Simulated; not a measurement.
**SiO2 (P3_221): the gap under strain at three levels**

Does the cheap functional get the change of gap under strain right for SiO2 (P3_221)?

Main program and level: unnamed code; a semilocal functional, HSE06 and G0W0, plane waves, PAW.

## Step 1: The starting structure

Symmetry: P3_221, No. 154, trigonal system. The conventional cell has a = 4.916 Å, b = 4.916 Å, c = 5.408 Å, α = 90.00°, β = 90.00°, γ = 120.00°. Nearest to Si lie 4 O at 1.62 to 1.63 Å. O has 2 Si at 1.62 to 1.63 Å nearest. Farther neighbours and most contacts between anions are not listed.

The cell is from the Crystallography Open Database; the positions were relaxed with PBE.

## Step 2: Unstrained: PBE

This step: DFT, PBE, plane waves, PAW; PAW set soft_1.

input.yaml reads:

```yaml
crystal:
  lattice:
    - [4.91636, 0.0, 0.0]
    - [-2.45818, 4.2576926541, 0.0]
    - [0.0, 0.0, 5.4084]
  atoms:
    - { symbol: Si, position: [0.465838332, 0.0, 0.6666666667] }
    - { symbol: Si, position: [0.0, 0.465838332, 0.3333333333] }
    - { symbol: Si, position: [0.534161668, 0.534161668, 0.0] }
    - { symbol: O, position: [0.4101557542, 0.274363101, 0.7792852257] }
    - { symbol: O, position: [0.725636899, 0.1357926532, 0.4459518924] }
    - { symbol: O, position: [0.8642073468, 0.5898442458, 0.1126185591] }
    - { symbol: O, position: [0.274363101, 0.4101557542, 0.2207147743] }
    - { symbol: O, position: [0.1357926532, 0.725636899, 0.5540481076] }
    - { symbol: O, position: [0.5898442458, 0.8642073468, 0.8873814409] }
kpoints:
  mp_grid: { grid: [6, 6, 4] }
  band_path:
    path:
      - [0.0, 0.0, 0.0]
      - [0.5, 0.0, 0.0]
      - [0.33333333, 0.33333333, 0.0]
      - [0.0, 0.0, 0.5]
      - [0.5, 0.0, 0.5]
      - [0.33333333, 0.33333333, 0.5]
      - [0.0, 0.0, 0.05]
    npoints: 1
hamiltonian:
  xc: pbe
  pseudopotentials: { kind: paw, paw: { folder: soft_1 } }
scf:
  occupations: { method: fermi_dirac, width: 0.02 }
  n_extra_bands: 7
output:
  eigenvalues: true
```

Started as:

```
dft run input.yaml --threads 3 --pin off --max-ram 92160MiB --backend cuda --events-out ev --progress --plain --runs-dir out --devices 1 --max-vram 13GiB
```

Numbers of over 12 decimals in the logs are rounded to 6 here.

Output:

```text
scf.n_extra_bands = 7 over 24 filled bands (N_el = 48.0): the run solves 31 bands
GPUs: using 1 of 1 available (devices: 1).
Engine: dft, x86_64-unknown-linux-gnu
Pseudopotentials: kind: paw
Pseudopotential: Si, paw, valence charge 4, recommended cutoff 420 eV (normal), soft_1/Si.paw
Pseudopotential: O, paw, valence charge 6, recommended cutoff 420 eV (normal), soft_1/O.paw
Functional definition: PBE
  parameter kappa = 0.804
  parameter beta = 0.066725
  exchange = pbe_x(kappa = kappa, mu = beta*pi^2/3)
  correlation = pbe_c(beta = beta)
device memory: the entry about to start is reckoned to put 1.6 GiB on a device that reports 55.3 GiB free (of which the cap on the GPU budget leaves the run 13.0 GiB)
GPU FFT provider: cuFFT
GPU libraries: cuBLAS 13.8.2, cuFFT 12.4.0, cuSOLVER 12.3.4
Crystal: 9 atoms, lattice volume = 113.211 Å³
Basis set: ecut = 420 eV, 2209 PW (Γ)
Bands: 31, of which v1, the nominal top of the filled ones, is band 24 counted from 1 (23 counted from 0)
Symmetry: 6 space group operations
Space group: P3221 (ITA 154), of the structure as read, at distance tolerance 4.8e-5 Å
k-points: 24 of 144 (time reversal used)
Non-local potential: Si, projectors of the file, l = 0: 2, l = 1: 2, l = 2: 1
Non-local potential: O, projectors of the file, l = 0: 2, l = 1: 2, l = 2: 1
PAW form: soft (Blöchl's): semilocal exchange-correlation on the pseudo side does not see the compensation charge
PAW one-centre angular grid: Si, 110 points (default); XC on 64 Gauss nodes
PAW one-centre angular grid: O, 110 points (default); XC on 64 Gauss nodes
Initial density: superposition of atomic densities (chi_scale 0.1, normalization cell, long waves kept (reshape's long-wave potential 0.01 eV rms))
Initial wavefunctions: pseudopotential atomic-orbital guess
GPU buffer pool allocated for 51840 grid points (all kernels)
GPU transforms: local potential and band sums: pruned to the plane-wave sphere, on 36×36×40
Functional: x = pbe(κ = 0.804, μ = 0.219515), c = pbe(β = 0.066725)
SCF iter   1: F=—  HF=-5327.028727 eV  |F-HF|=—  |Δ(HF+E_count)|=         —  Δρ=1.31e-1  dr2=1.75e1  ethr=3.10e-3  ⟨swp⟩=7.0  Hψ=3865  notcnv=0
preconditioner: auto → Resta (q_TF=auto, 2.365 Å⁻¹)  ε∞=2.9  [insulator: Δε(μ)=7.152 eV  Ē_g=17.539 eV  σ=0.020 eV  W_gap=1.00  n_scr=22 (ndim 8)  ℏωp=24.2 eV  f_vac=0.003  D(μ)=0.00/eV (n_scr^D=0)  ε∞_Penn≈2.9]
SCF iter   2: F=—  HF=-5322.231322 eV  |F-HF|=—  |Δ(HF+E_count)|=    4.80e0  Δρ=4.34e-2  dr2=9.21e-1  ethr=3.10e-3  ⟨swp⟩=4.1  Hψ=1987  notcnv=0  defer=24
SCF iter   3: F=—  HF=-5322.188627 eV  |F-HF|=—  |Δ(HF+E_count)|=   4.27e-2  Δρ=2.17e-2  dr2=2.80e-1  ethr=1.92e-3  ⟨swp⟩=2.0  Hψ=1080  notcnv=0  defer=24
SCF iter   4: F=—  HF=-5322.213299 eV  |F-HF|=—  |Δ(HF+E_count)|=   2.47e-2  Δρ=1.95e-3  dr2=3.93e-3  ethr=5.83e-4  ⟨swp⟩=3.0  Hψ=1394  notcnv=0  defer=24
SCF iter   5: F=—  HF=-5322.217472 eV  |F-HF|=—  |Δ(HF+E_count)|=   4.17e-3  Δρ=7.31e-4  dr2=4.66e-4  ethr=8.19e-6  ⟨swp⟩=3.1  Hψ=1543  notcnv=0  defer=24
SCF iter   6: F=—  HF=-5322.217505 eV  |F-HF|=—  |Δ(HF+E_count)|=   3.29e-5  Δρ=1.46e-4  dr2=2.11e-5  ethr=9.72e-7  ⟨swp⟩=2.0  Hψ=1293  notcnv=0  defer=24
SCF iter   7: F=—  HF=-5322.217636 eV  |F-HF|=—  |Δ(HF+E_count)|=   1.31e-4  Δρ=1.59e-5  dr2=1.76e-7  ethr=4.40e-8  ⟨swp⟩=2.0  Hψ=1305  notcnv=0  defer=24
SCF iter   8: F=-5322.217636 eV  HF=-5322.217636 eV  |F-HF|=7.26e-9  |Δ(HF+E_count)|=   2.55e-7  Δρ=2.91e-6  dr2=9.16e-9  ethr=2.08e-10  ⟨swp⟩=12.0  Hψ=3145  notcnv=0
SCF 1 converged in 8 iterations: F = -5322.217636 eV  dr2 = 9.16e-9
[...]
device memory: the entry about to start is reckoned to put 1.6 GiB on a device that reports 52.4 GiB free (of which the cap on the GPU budget leaves the run 13.0 GiB)
NSCF: frozen V_eff on 7 k-points
SCF converged after 8 iterations
Free energy (F): -5322.217636 eV
Harris-Foulkes:  -5322.217636 eV  (|F-HF|=7.26e-9)
Internal energy: -5322.217636 eV  (E = F + TS)
E sigma→0 (E₀):  -5322.217636 eV
Fermi energy:    5.461688 eV
--- Per-component energies (eV) ---
  E_band       = -202.652515
  E_kinetic    = 1165.166931
  E_local      = -2883.032432  (includes V_loc(G=0)·N_el)
  E_nonlocal   = 379.602069
  E_hartree    = 1052.895724
  E_xc         = -602.844735
  E_vxc        = -696.681924  (∫ρ·V_xc dr)
  E_paw        = -2517.902292  (= ΣΔE_a)
  E_vpaw       = -273.500776  (= ΣTr[D̂ρ^β])
  E_aug_tail   = 0.004995  (compensation charges beyond the density's cutoff)
  E_ewald      = -1916.107896
  E_smearing   = -0.000000  (= −TS)
  E_closure    = 0.000000  (closes the sum)
  Σ components = -5322.217636   (vs F -5322.217636, Δ=0.00e0)
--- Band table (eV; the first three rows and the last of 24) ---
  k-point 0: bands = [... 20 lower, 1.5002, 1.6954, 2.2433, 2.2433, 8.3664, 11.7260, 11.7260, 12.3117, ... 3 higher]
  k-point 1: bands = [... 20 lower, 1.4162, 1.8640, 2.3317, 2.4058, 8.9743, 11.5705, 11.6483, 11.7784, ... 3 higher]
  k-point 2: bands = [... 20 lower, 1.2852, 2.2283, 2.2283, 2.4502, 10.3379, 10.3379, 11.5913, 12.1271, ... 3 higher]
  k-point 23: bands = [... 20 lower, 1.6097, 1.7928, 1.9732, 1.9732, 11.2344, 12.1214, 12.1214, 12.4776, ... 3 higher]
```

It took 10 s on 1 × NVIDIA H100 80GB HBM3 (shared by 6 runs) with 3 threads of AMD EPYC 7R13 (Zen 3), shared host; peak memory 0.9 GiB.

Numbers from this step:

```yaml
gap: 5.846 eV
valence_top_at: K
conduction_bottom_at: Γ
least_direct_gap: 6.114 eV
```

The gap is indirect, with the least direct gap 0.27 eV higher.

## Step 3: Unstrained: G0W0

G0W0 replaces the xc potential by the self-energy, built once from these orbitals. Only a window of levels is corrected, while the sums run over the empty bands that the input names. This step takes PAW set soft_1 files.

This step: G0W0 on PBE, plane waves, PAW; PAW set soft_1.

input.yaml, the sections that differ from step 2:

```yaml
kpoints:
  mp_grid: { grid: [6, 6, 2] }
scf:
  occupations: { method: fixed }
gw:
  n_empty_bands: 425
  ecut_chi: 140
  qp_bands: [v3, c3]
  qp_kpoints: band_edges
  screening: { model: contour_deformation }
# crystal, hamiltonian: as in step 2
# output: removed
```

Output:

```text
GPUs: using 1 of 1 available (devices: 1).
[...]
GPU FFT provider: cuFFT
GPU libraries: cuBLAS 13.8.2, cuFFT 12.4.0, cuSOLVER 12.3.4
Crystal: 9 atoms, lattice volume = 113.211 Å³
Basis set: ecut = 420 eV, 2209 PW (Γ)
Bands: 33, of which v1, the nominal top of the filled ones, is band 24 counted from 1 (23 counted from 0)
Symmetry: 6 space group operations
[...]
k-points: 14 of 72 (time reversal used)
[...]
GPU buffer pool allocated for 51840 grid points (all kernels)
[...]
SCF iter   1: F=—  HF=-5327.028071 eV  |F-HF|=—  |Δ(HF+E_count)|=         —  Δρ=1.32e-1  dr2=1.76e1  ethr=3.10e-3  ⟨swp⟩=4.9  Hψ=1958  notcnv=0  defer=85
[...]
SCF iter   8: F=-5322.217741 eV  HF=-5322.217741 eV  |F-HF|=9.37e-9  |Δ(HF+E_count)|=   4.37e-7  Δρ=2.13e-6  dr2=5.43e-9  ethr=2.08e-10  ⟨swp⟩=13.4  Hψ=2422  notcnv=0
SCF 1 converged in 8 iterations: F = -5322.217741 eV  dr2 = 5.43e-9
[...]
NSCF: frozen V_eff on 14 k-points
[...]
G₀W₀ screening: q 1/14
[... further progress lines ...]
SCF converged after 8 iterations
Free energy (F): -5322.217741 eV
[...]
Internal energy: -5322.217741 eV  (E = F + TS)
E sigma→0 (E₀):  -5322.217741 eV
Fermi energy:    2.520060 eV
[...]
--- Band table (eV; the first three rows and the last of 14) ---
  k-point 0: bands = [... 20 lower, 1.5002, 1.6954, 2.2433, 2.2433, 8.3665, 11.7260, 11.7260, 12.3117, ... 5 higher]
  k-point 1: bands = [... 20 lower, 1.2852, 2.2283, 2.2283, 2.4502, 10.3380, 10.3380, 11.5914, 12.1271, ... 5 higher]
  k-point 2: bands = [... 20 lower, 1.5205, 1.6580, 2.2798, 2.3166, 8.7991, 11.7205, 11.7774, 12.2601, ... 5 higher]
  k-point 13: bands = [... 20 lower, 1.6097, 1.7928, 1.9732, 1.9732, 11.2345, 12.1215, 12.1215, 12.4776, ... 5 higher]
--- G₀W₀: contour deformation, 6 samples at zero and on the imaginary axis and 1 off it, 72 q-points, 425 empty bands' worth ---
  eigenvalues of the whole cell's RPA ε∞ on this k-mesh (on a slab, of 1 + 4πα/V) = 2.3823, 2.3823, 2.4163; static W/v taken at q = 0 is 0.413885
  bands read: the sum over 449 bands ends inside a degenerate multiplet in 3 slots, whose members it reads at an even weight; the widest, k=1: bands 449 to 450 (counted from 1) at 1/2 each
  gw.qp_kpoints: band_edges: 14 of 14 stored k-points solved, in 1 pass; an edge of the gap read off the rows below is read off those points alone
    ik  band        ε_KS         Σx   Σc(E_QP)       V_xc       Z   E_QP_lin       E_QP  E_QP is
     0    22      1.6954   -26.2638     4.2654   -20.1460  0.8023    -0.1875    -0.1569  root
     0    23      2.2433   -26.2915     4.1786   -20.3252  0.8041     0.4286     0.4556  root
     0    24      2.2433   -26.2915     4.1786   -20.3252  0.8041     0.4286     0.4556  root
     0    25      8.3665    -8.2860    -3.4825   -12.9577  0.8628     9.5627     9.5557  root
     0    26     11.7260    -6.7414    -3.9778   -12.1309  0.8559    13.1500    13.1377  root
     0    27     11.7260    -6.7414    -3.9778   -12.1309  0.8559    13.1500    13.1377  root
     1    22      2.2283   -26.6738     4.2300   -20.6688  0.8035     0.4268     0.4534  root
     1    23      2.2283   -26.6738     4.2300   -20.6688  0.8035     0.4268     0.4534  root
[...]
13    24      1.9732   -26.1244     4.2059   -20.0930  0.8033     0.1188     0.1478  root
    13    25     11.2345   -10.9067    -4.3270   -17.1869  0.8415    13.2128    13.1877  root
    13    26     12.1215    -7.8798    -3.9845   -13.3971  0.8506    13.6693    13.6543  root
    13    27     12.1215    -7.8798    -3.9845   -13.3971  0.8506    13.6693    13.6543  root
```

Wall time 40 s (1 × NVIDIA H100 80GB HBM3 (shared by 6 runs) with 3 threads); peak memory 1.7 GiB; 51 s of CPU time.

Numbers from this step:

```
bands summed                                 : 449
RPA ε∞ on this mesh (eigenvalues)            : 2.382, 2.382, 2.416
plane waves in the screening matrix          : 419
q-points in the mesh                         : 72
G0W0 gap on the mesh                         : 8.770 eV
k of the valence top                         : 0.3333, 0.3333, 0
k of the conduction bottom                   : 0, 0, 0
starting gap on the mesh                     : 5.846 eV
Z at the valence top                         : 0.8044
Z at the conduction bottom                   : 0.8628
least direct G0W0 gap on the computed points : 9.100 eV
```

The gap on the mesh goes from 5.85 eV to 8.77 eV, a correction of +2.92 eV. Between the two edge states, bare exchange in place of the xc potential would open the gap by 10.59 eV, and correlation takes back 7.67 eV.

## Step 4: Unstrained: HSE06

The screened hybrid is the usual rung above semilocal functionals: a quarter of exact exchange, cut off beyond a few ångström.

This step: DFT, HSE06, plane waves, PAW; PAW set soft_1.

input.yaml: that of step 3 with these lines changed.

```diff
@@ -17,4 +17,14 @@
   mp_grid: { grid: [6, 6, 2] }
+  band_path:
+    path:
+      - [0.0, 0.0, 0.0]
+      - [0.5, 0.0, 0.0]
+      - [0.33333333, 0.33333333, 0.0]
+      - [0.0, 0.0, 0.5]
+      - [0.5, 0.0, 0.5]
+      - [0.33333333, 0.33333333, 0.5]
+      - [0.0, 0.0, 0.05]
+    npoints: 1
 hamiltonian:
-  xc: pbe
+  xc: hse06
   pseudopotentials: { kind: paw, paw: { folder: soft_1 } }
@@ -22,7 +32,8 @@
   occupations: { method: fixed }
-gw:
-  n_empty_bands: 425
-  ecut_chi: 140
-  qp_bands: [v3, c3]
-  qp_kpoints: band_edges
-  screening: { model: contour_deformation }
+  n_extra_bands: 7
+output:
+  eigenvalues: true
+  write_density: true
+  write_potential: true
+  elf: true
+  volumetric_format: npy
```

Output:

```text
[...]
GPUs: using 1 of 1 available (devices: 1).
[...]
davidson cushion auto → on  (no smearing: the cushion is to keep the highest requested band from converging to the state above it; pin scf.eigensolver.cushion to override)
[...]
GPU FFT provider: cuFFT
GPU libraries: cuBLAS 13.8.2, cuFFT 12.4.0, cuSOLVER 12.3.4
Crystal: 9 atoms, lattice volume = 113.211 Å³
Basis set: ecut = 420 eV, 2209 PW (Γ)
Bands: 31, of which v1, the nominal top of the filled ones, is band 24 counted from 1 (23 counted from 0)
Symmetry: 6 space group operations
[...]
k-points: 14 of 72 (time reversal used)
[...]
GPU buffer pool allocated for 51840 grid points (all kernels)
[...]
SCF iter   1: F=—  HF=-5326.941844 eV  |F-HF|=—  |Δ(HF+E_count)|=         —  Δρ=1.33e-1  dr2=1.78e1  ethr=1.00e-1  ⟨swp⟩=5.4  Hψ=1605  notcnv=0
[...]
SCF iter   5: F=-5322.220867 eV  HF=-5322.221816 eV  |F-HF|=9.48e-4  |Δ(HF+E_count)|=   3.24e-3  Δρ=1.18e-3  dr2=1.44e-3  ethr=1.90e-5  ⟨swp⟩=3.0  Hψ=1006  notcnv=0  defer=1
SCF 1 stopped early in 5 iterations: F = -5322.220867 eV  dr2 = 1.44e-3
[...]
GPU FFT provider: cuFFT
GPU libraries: cuBLAS 13.8.2, cuFFT 12.4.0, cuSOLVER 12.3.4
[...]
GPU buffer pool allocated for 51840 grid points (all kernels)
[...]
Exchange kernel: α = 0.2500, screened, ω = 0.2079 Å⁻¹, Wigner–Seitz truncation, v(0) = 1009.0585 eV·Å³, q-mesh 6×6×2, nearest image of the exchange supercell L = 10.82 Å, pair-density grid 24×24×27, without the augmentation charges, whose exchange is taken in its separable form by FFT convolution over the k-point mesh (sized by the pseudopotential files, 30×30×40 at the most), smooth part of the exact exchange by density-matrix convolution in up to 2.63 GiB of GPU memory as planned if the GPU has room (build and FFT work areas not counted)
Frozen-core exchange: fock
SCF iter   1: F=—  HF=-5323.227764 eV  |F-HF|=—  |Δ(HF+E_count)|=         —  Δρ=7.23e-3  dr2=5.22e-2  ethr=3.00e-5  ⟨swp⟩=7.3  Hψ=2027  notcnv=0
[...]
SCF iter   6: F=-5323.222965 eV  HF=-5323.222965 eV  |F-HF|=3.51e-7  |Δ(HF+E_count)|=   1.42e-5  Δρ=2.24e-5  dr2=8.69e-7  ethr=7.85e-8  ⟨swp⟩=3.2  Hψ=1271  notcnv=0
SCF 2 stopped early in 6 iterations: F = -5323.222965 eV  dr2 = 8.69e-7
[...]
hybrid outer 1: dexx = +1.705e-2 eV, tail = 2.90e-5 eV
GPU FFT provider: cuFFT
GPU libraries: cuBLAS 13.8.2, cuFFT 12.4.0, cuSOLVER 12.3.4
GPU buffer pool allocated for 51840 grid points (all kernels)
[...]
Frozen-core exchange: fock
SCF iter   1: F=—  HF=-5323.223132 eV  |F-HF|=—  |Δ(HF+E_count)|=         —  Δρ=5.01e-5  dr2=9.43e-7  ethr=3.02e-7  ⟨swp⟩=3.4  Hψ=1057  notcnv=0
[...]
SCF iter   3: F=-5323.223133 eV  HF=-5323.223133 eV  |F-HF|=1.03e-8  |Δ(HF+E_count)|=   2.75e-9  Δρ=5.27e-6  dr2=3.09e-8  ethr=2.30e-11  ⟨swp⟩=2.4  Hψ=2368  notcnv=0
SCF 3 converged in 3 iterations: F = -5323.223133 eV  dr2 = 3.09e-8
hybrid outer 2: dexx = +2.579e-7 eV, tail = 7.45e-8 eV, Δε = 7.95e-4 eV (about 4.75e-5 eV left of the loop's levels)
[...]
hybrid SCF converged: 2 outer / 9 inner (+5 warm-up), last move |dexx| = 2.58e-7 eV, tail = 7.45e-8 eV
Stability not checked: this state was not tested for a lower state beside it, because the functional holds exact exchange (a hybrid, or Hartree-Fock), whose exchange loop this test does not read (fock_operator; see scf.lower_state_search)
Free energy (F): -5323.223133 eV
Frozen-core exchange: fock
[...]
Internal energy: -5323.223133 eV  (E = F + TS)
E sigma→0 (E₀):  -5323.223133 eV
Fermi energy:    1.182498 eV
[...]
--- Band table (eV; the first three rows and the last of 14) ---
  k-point 0: bands = [... 20 lower, 0.1023, 0.3045, 0.8927, 0.8927, 8.8777, 12.3420, 12.3420, 12.9854, ... 3 higher]
  k-point 1: bands = [... 20 lower, -0.0979, 0.8683, 0.8683, 1.0997, 10.9284, 10.9284, 12.1186, 12.8162, ... 3 higher]
  k-point 2: bands = [... 20 lower, 0.1280, 0.2675, 0.9264, 0.9676, 9.3233, 12.3562, 12.4178, 12.9254, ... 3 higher]
  k-point 13: bands = [... 20 lower, 0.2283, 0.4207, 0.6039, 0.6039, 12.0623, 12.7691, 12.7691, 13.1472, ... 3 higher]
```

Run time: 30 s. Hardware: 1 × NVIDIA H100 80GB HBM3 (shared by 6 runs) with 3 threads; peak memory 1.4 GiB; 33 s of CPU time.

This step gave:

| Quantity | Value |
| --- | --- |
| gap | 7.695 eV |
| valence top at | K |
| conduction bottom at | Γ |
| least direct gap | 7.973 eV |
| exact-exchange fraction | 0.25 |

The gap stands +1.85 eV against PBE.

## Step 5: Hydrostatic +1.0 %: PBE

This step: DFT, PBE, plane waves, PAW; PAW set soft_1.

The cell differs from the one that the last finished run ended in (a 4.916 → 4.966 Å, b 4.916 → 4.966 Å, c 5.408 → 5.462 Å).

input.yaml reads:

```yaml
crystal:
  lattice:
    - [4.9655236, 0.0, 0.0]
    - [-2.4827618, 4.3002695807, 0.0]
    - [0.0, 0.0, 5.462484]
  atoms:
    - { symbol: Si, position: [0.4710425155, 0.0, 0.6666666667] }
    - { symbol: Si, position: [0.0, 0.4710425155, 0.3333333333] }
    - { symbol: Si, position: [0.5289574845, 0.5289574845, 0.0] }
    - { symbol: O, position: [0.4121250295, 0.2656777498, 0.7862798796] }
    - { symbol: O, position: [0.7343222502, 0.1464472797, 0.4529465463] }
    - { symbol: O, position: [0.8535527203, 0.5878749705, 0.119613213] }
    - { symbol: O, position: [0.2656777498, 0.4121250295, 0.2137201204] }
    - { symbol: O, position: [0.1464472797, 0.7343222502, 0.5470534537] }
    - { symbol: O, position: [0.5878749705, 0.8535527203, 0.880386787] }
kpoints:
  mp_grid: { grid: [6, 6, 4] }
  band_path:
    path:
      - [0.0, 0.0, 0.0]
      - [0.5, 0.0, 0.0]
      - [0.33333333, 0.33333333, 0.0]
      - [0.0, 0.0, 0.5]
      - [0.5, 0.0, 0.5]
      - [0.33333333, 0.33333333, 0.5]
      - [0.0, 0.0, 0.05]
    npoints: 1
hamiltonian:
  xc: pbe
  pseudopotentials: { kind: paw, paw: { folder: soft_1 } }
scf:
  occupations: { method: fermi_dirac, width: 0.02 }
  n_extra_bands: 7
output:
  eigenvalues: true
  write_density: true
  write_potential: true
  elf: true
  volumetric_format: npy
```

Output:

```text
[...]
GPUs: using 1 of 1 available (devices: 1).
[...]
GPU FFT provider: cuFFT
GPU libraries: cuBLAS 13.8.2, cuFFT 12.4.0, cuSOLVER 12.3.4
Crystal: 9 atoms, lattice volume = 116.641 Å³
Basis set: ecut = 420 eV, 2293 PW (Γ)
Bands: 31, of which v1, the nominal top of the filled ones, is band 24 counted from 1 (23 counted from 0)
Symmetry: 6 space group operations
[...]
k-points: 24 of 144 (time reversal used)
[...]
GPU buffer pool allocated for 51840 grid points (all kernels)
[...]
SCF iter   1: F=—  HF=-5327.118907 eV  |F-HF|=—  |Δ(HF+E_count)|=         —  Δρ=1.30e-1  dr2=1.77e1  ethr=3.10e-3  ⟨swp⟩=7.2  Hψ=3899  notcnv=0
[...]
SCF iter   8: F=-5322.253406 eV  HF=-5322.253406 eV  |F-HF|=5.36e-9  |Δ(HF+E_count)|=   1.93e-7  Δρ=1.47e-6  dr2=2.89e-9  ethr=1.66e-10  ⟨swp⟩=2.0  Hψ=2263  notcnv=0
SCF 1 converged in 8 iterations: F = -5322.253406 eV  dr2 = 2.89e-9
[...]
SCF converged after 8 iterations
Free energy (F): -5322.253406 eV
[...]
Internal energy: -5322.253406 eV  (E = F + TS)
E sigma→0 (E₀):  -5322.253406 eV
Fermi energy:    5.143091 eV
[...]
--- Band table (eV; the first three rows and the last of 24) ---
  k-point 0: bands = [... 20 lower, 1.2539, 1.5783, 1.9352, 1.9352, 8.0061, 11.3938, 11.3938, 11.8103, ... 3 higher]
  k-point 1: bands = [... 20 lower, 1.1867, 1.7246, 2.0191, 2.1441, 8.5987, 11.2168, 11.2755, 11.3670, ... 3 higher]
  k-point 2: bands = [... 20 lower, 1.0588, 2.0294, 2.0294, 2.1494, 9.9408, 9.9408, 11.1769, 11.8317, ... 3 higher]
  k-point 23: bands = [... 20 lower, 1.3319, 1.4961, 1.6834, 1.6834, 10.8088, 11.8350, 11.8350, 12.1184, ... 3 higher]
```

The job ended after 11 s (1 × NVIDIA H100 80GB HBM3 (shared by 6 runs) with 3 threads; peak memory 0.9 GiB; 6 s of CPU time).

Numbers from this step:

| Property | Result |
| --- | --- |
| gap | 5.767 eV |
| valence top at | K |
| conduction bottom at | Γ |
| least direct gap | 6.051 eV |

The gap is indirect, with the least direct gap 0.28 eV higher.

(Continued in part 2 of 3.)

[Paths, hosts, dates, memory and timing lines, banners, echoed tables and standing remarks are left out of the program output.]

[Logs are printed without paths, hosts, clocks, repeated set-up lines and the standing remarks that a program may print on its own settings, such as how far it seeks lower states.]

[Runs of the session that timed out or met a known fault of the program may be left out.]

[Cells called generated may have been cut or substituted from an entry of the Crystallography Open Database or the Materials Project.]

[Hosts, paths, dates, database ids (printed as entryN), source tags and the programs' standing remarks are cut or masked in the printed files.]
